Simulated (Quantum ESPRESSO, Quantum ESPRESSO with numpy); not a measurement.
# BN: deformation potentials from strained cells, part 3 of 3

What does a small strain do to the gap and valleys of BN? The cell was relaxed beforehand at this level; its volume lies 7.6 % under that of the starting entry.

Quantum ESPRESSO 7.5; DFT LDA, scalar-relativistic, plane waves, GBRV ultrasoft pseudopotentials.

So far. Step 2 (Ground state): At this level the gap is 3.33 eV on the k-mesh of the self-consistent run, which can miss the band edges. Step 3 (Effective masses): The refined gap is 3.221 eV, 104 meV under the value on the ground-state mesh, which misses an extremum.

## Step 18: Ground state of the strained cell: along z, -1 %

The same strain reversed: the difference of the two runs gives the linear term.

The cell differs from the one that the last finished run ended in (a 3.918 → 3.895 Å, b 2.509 → 2.472 Å, β 39.1 → 38.6°, γ 61.2 → 61.8°).

Contents of relax.in:

```
&control
   calculation = 'relax'
   prefix = 'x'
   outdir = './tmp'
   pseudo_dir = './pseudo'
   tprnfor = .true.
   tstress = .true.
   forc_conv_thr = 1.5d-04
   etot_conv_thr = 1.0d-06
   nstep = 40
/
&system
   ibrav = 0
   nat = 2
   ntyp = 2
   ecutwfc = 45.0
   ecutrho = 270.0
   occupations = 'fixed'
   nbnd = 6
/
&electrons
   conv_thr = 1.0d-10
   mixing_beta = 0.7
   electron_maxstep = 100
/
&ions
/
ATOMIC_SPECIES
 B      10.8100  B.upf
 N      14.0070  N.upf
CELL_PARAMETERS angstrom
     0.000000000    3.257937797    2.134112392
     1.246631954    0.000000000    2.134112392
     1.246631954    3.257937797    0.000000000
ATOMIC_POSITIONS crystal
 B      0.000133308   0.000133308   0.999866692
 N      0.666566692   0.666566692   0.333433308
K_POINTS automatic
 8 8 8 0 0 0
```

Command:

```console
$ OMP_NUM_THREADS=1 mpirun -n 4 pw.x -nk 4 -in relax.in > relax.out
```

What it wrote:

```text
[banner, memory and clock lines left out]
Program PWSCF v.7.5

     Message from routine setup:
     using ibrav=0 with symmetry is DISCOURAGED, use correct ibrav instead

     G-vector sticks info

     bravais-lattice index     =            0
     lattice parameter (alat)  =       7.3599  a.u.
     unit-cell volume          =     116.9836 (a.u.)^3
     number of atoms/cell      =            2
     number of atomic types    =            2
     number of electrons       =         8.00
[...]
Gradient error          =      2.5E-05 Ry/Bohr

     bfgs converged in   4 scf cycles and   3 bfgs steps
     (criteria: energy <  1.0E-06 Ry, force <  1.5E-04 Ry/Bohr)

     End of BFGS Geometry Optimization

     Final energy             =     -26.7334704204 Ry

     File ./tmp/x.bfgs deleted, as requested
Begin final coordinates

ATOMIC_POSITIONS (crystal)
B                0.0005276949        0.0005276949        0.9994723051
N                0.6661723051        0.6661723051        0.3338276949
End final coordinates

     XML data file, charge density, pseudopotentials, collected wavefunctions
[key lines of the parts left out:]
!    total energy              =     -26.73347042 Ry
convergence has been achieved in   3 iterations
```

Run time: 6 s. Hardware: 4 MPI ranks of AMD EPYC 7R13 (Zen 3), shared host; peak memory 0.13 GiB; 23 s of CPU time.

## Step 19: Strained cell: along z, -1 %

Contents of bands.in:

```
&control
  verbosity = 'high'
   calculation = 'bands'
   prefix = 'x'
   outdir = './tmp'
   pseudo_dir = './pseudo'
/
&system
  nbnd = 10
   ibrav = 0
   nat = 2
   ntyp = 2
   ecutwfc = 45.0
   ecutrho = 270.0
   occupations = 'fixed'
/
&electrons
  diago_full_acc = .true.
  diago_thr_init = 1.0d-9
   conv_thr = 1.0d-10
   mixing_beta = 0.7
   electron_maxstep = 100
/
ATOMIC_SPECIES
 B      10.8100  B.upf
 N      14.0070  N.upf
CELL_PARAMETERS angstrom
     0.000000000    3.257937797    2.134112392
     1.246631954    0.000000000    2.134112392
     1.246631954    3.257937797    0.000000000
ATOMIC_POSITIONS crystal
 B      0.000527695   0.000527695   0.999472305
 N      0.666172305   0.666172305   0.333827695
K_POINTS crystal
 3
   0.000000000  0.500000000  0.500000000 1
  -0.499363930  0.365718335 -0.133640869 1
  -0.499363930 -0.365723061  0.134917735 1
```

Command:

```console
$ OMP_NUM_THREADS=1 mpirun -n 4 pw.x -nk 4 -in bands.in > bands.out
```

What it wrote:

```text
[banner, memory and clock lines left out]
Program PWSCF v.7.5

     Atomic positions and unit cell read from directory:
     ./tmp/x.save/

     Message from routine setup:
     using ibrav=0 with symmetry is DISCOURAGED, use correct ibrav instead

     Message from routine divide_et_impera:
     suboptimal parallelization: some nodes have no k-points

     G-vector sticks info

     bravais-lattice index     =            0
     lattice parameter (alat)  =       7.3599  a.u.
     unit-cell volume          =     116.9836 (a.u.)^3
     number of atoms/cell      =            2
[...]
Computing kpt #:     1  of     1 on this pool

     ethr =  1.00E-09,  avg # of iterations = 20.0

     End of band structure calculation

          k = 1.5621 0.0000 0.0000 (   614 PWs)   bands (ev):

    -9.4100  -3.9214   0.4854   3.2530   8.4333  14.8530  19.7102  24.4411
    25.7433  26.9645

          k = 1.1426-0.5970-0.0000 (   610 PWs)   bands (ev):

    -9.0595  -3.5144  -1.9319   5.1294  10.1490  17.3038  18.5456  19.0078
    21.7862  25.2836

          k = 0.4195 0.0008-0.9125 (   610 PWs)   bands (ev):

    -9.0595  -3.5144  -1.9319   5.1294  10.1490  17.3038  18.5456  19.0078
    21.7862  25.2836

     XML data file, pseudopotentials, collected wavefunctions
```

Run time: 1.9 s. Hardware: 4 MPI ranks; peak memory 0.13 GiB; 6.4 s of CPU time.

From the highest filled level of the list; bands 1 to 4 are filled. Levels at the listed points:

```
     k1       k2       k3  band 2 (eV)  band 3 (eV)  band 4 (eV)  band 5 (eV)  band 6 (eV)  band 7 (eV)
      0      0.5      0.5       -9.051       -4.644       -1.876        3.304        9.724        14.58
-0.4994   0.3657  -0.1336       -8.644       -7.061            0         5.02        12.17        13.42
-0.4994  -0.3657   0.1349       -8.644       -7.061            0         5.02        12.17        13.42
```

## Step 20: Deformation potentials

Levels of different cells share no zero. Differences between bands need none; single edges are taken against the potential at the nuclei.

This step: DFT LDA, scalar-relativistic, plane waves, GBRV ultrasoft pseudopotentials (Quantum ESPRESSO with numpy post-processing).

Numbers from this step:

- modulus for uniform scaling (Voigt): 255.6 GPa
- conduction volume potential: 3.586 eV, from the electrostatic potential at the nuclei
- valence volume potential: 3.474 eV, from the electrostatic potential at the nuclei
- longitudinal constants: 912.4, 30.4, 918.4 GPa, along x, y and z of the run's Cartesian frame, ions relaxed
- effective acoustic potentials: 5.93, 5.09 eV, electrons and holes, as the scattering model takes them: the volume part, with a shear part where a uniaxial potential or b and d were obtained; below cubic symmetry the r.m.s. over the strain directions that were run, each counted once
- bulk modulus: 28.8 GPa
- volume deformation potential of the gap: 0.111 eV, dE_gap/dlnV

Central differences at +-0.01; hydro per unit volume strain; mean over a degenerate set; potential at the nuclei: smooth potential under a Gaussian of 0.2 Å, mean over atoms; neither reference gives absolute potentials. Deformation, by row:

```
strain        band               point  kx (Å⁻¹)  ky (Å⁻¹)  kz (Å⁻¹)  dE/d(strain), from the electrostatic potential at the nuclei (eV)  the same from the deepest semicore band (eV)  lowest branch less the mean (eV)  highest branch less the mean (eV)
 hydro  conduction                   T         0    -0.964    -1.457                                                              3.586                                             -                                 -                                  -
 hydro     valence  (-0.5,-0.63,-0.13)    -0.677     0.001     1.457                                                              3.474                                             -                                 -                                  -
    xx  conduction                   T         0    -0.964    -1.457                                                              8.933                                             -                                 -                                  -
    xx     valence  (-0.5,-0.63,-0.13)    -0.677     0.001     1.457                                                              6.674                                             -                                 -                                  -
    yy  conduction                   T         0    -0.964    -1.457                                                              4.392                                             -                                 -                                  -
    yy     valence  (-0.5,-0.63,-0.13)    -0.677     0.001     1.457                                                              -1.75                                             -                                 -                                  -
    zz  conduction                   T         0    -0.964    -1.457                                                             -2.551                                             -                                 -                                  -
    zz     valence  (-0.5,-0.63,-0.13)    -0.677     0.001     1.457                                                              5.494                                             -                                 -                                  -
```

One per cent more volume, by uniform scaling, moves the gap of 3.22 eV by +1 meV.

## Step 21: Outcome

| Property | Result |
| --- | --- |
| modulus for uniform scaling (Voigt) | 255.6 GPa |
| conduction volume potential | 3.586 eV, from the electrostatic potential at the nuclei |
| valence volume potential | 3.474 eV, from the electrostatic potential at the nuclei |
| longitudinal constants | 912.4, 30.4, 918.4 GPa, along x, y and z of the run's Cartesian frame, ions relaxed |
| effective acoustic potentials | 5.93, 5.09 eV, electrons and holes, as the scattering model takes them: the volume part, with a shear part where a uniaxial potential or b and d were obtained; below cubic symmetry the r.m.s. over the strain directions that were run, each counted once |
| bulk modulus | 28.8 GPa |
| volume deformation potential of the gap | 0.111 eV, dE_gap/dlnV |

In words: The gap changes by 0.11 eV per unit of uniform volume strain; no pressure coefficient is given, since the simple scheme used here fails for monoclinic and triclinic cells, for very soft cells and where levels near the edge can cross. The gap hardly moves with uniform scaling of the cell. Differences between bands need no reference. Shifts of a single edge depend on the reference, and the one used here is not absolute.

[Launcher and loader lines and one remark on files are left out of these logs.]

[Logs are printed without paths, hosts, clocks, repeated set-up lines and the standing remarks that a program may print on its own settings, such as how far it seeks lower states.]

[Hosts, paths, dates, database ids (printed as entryN), source tags and the programs' standing remarks are cut or masked in the printed files.]
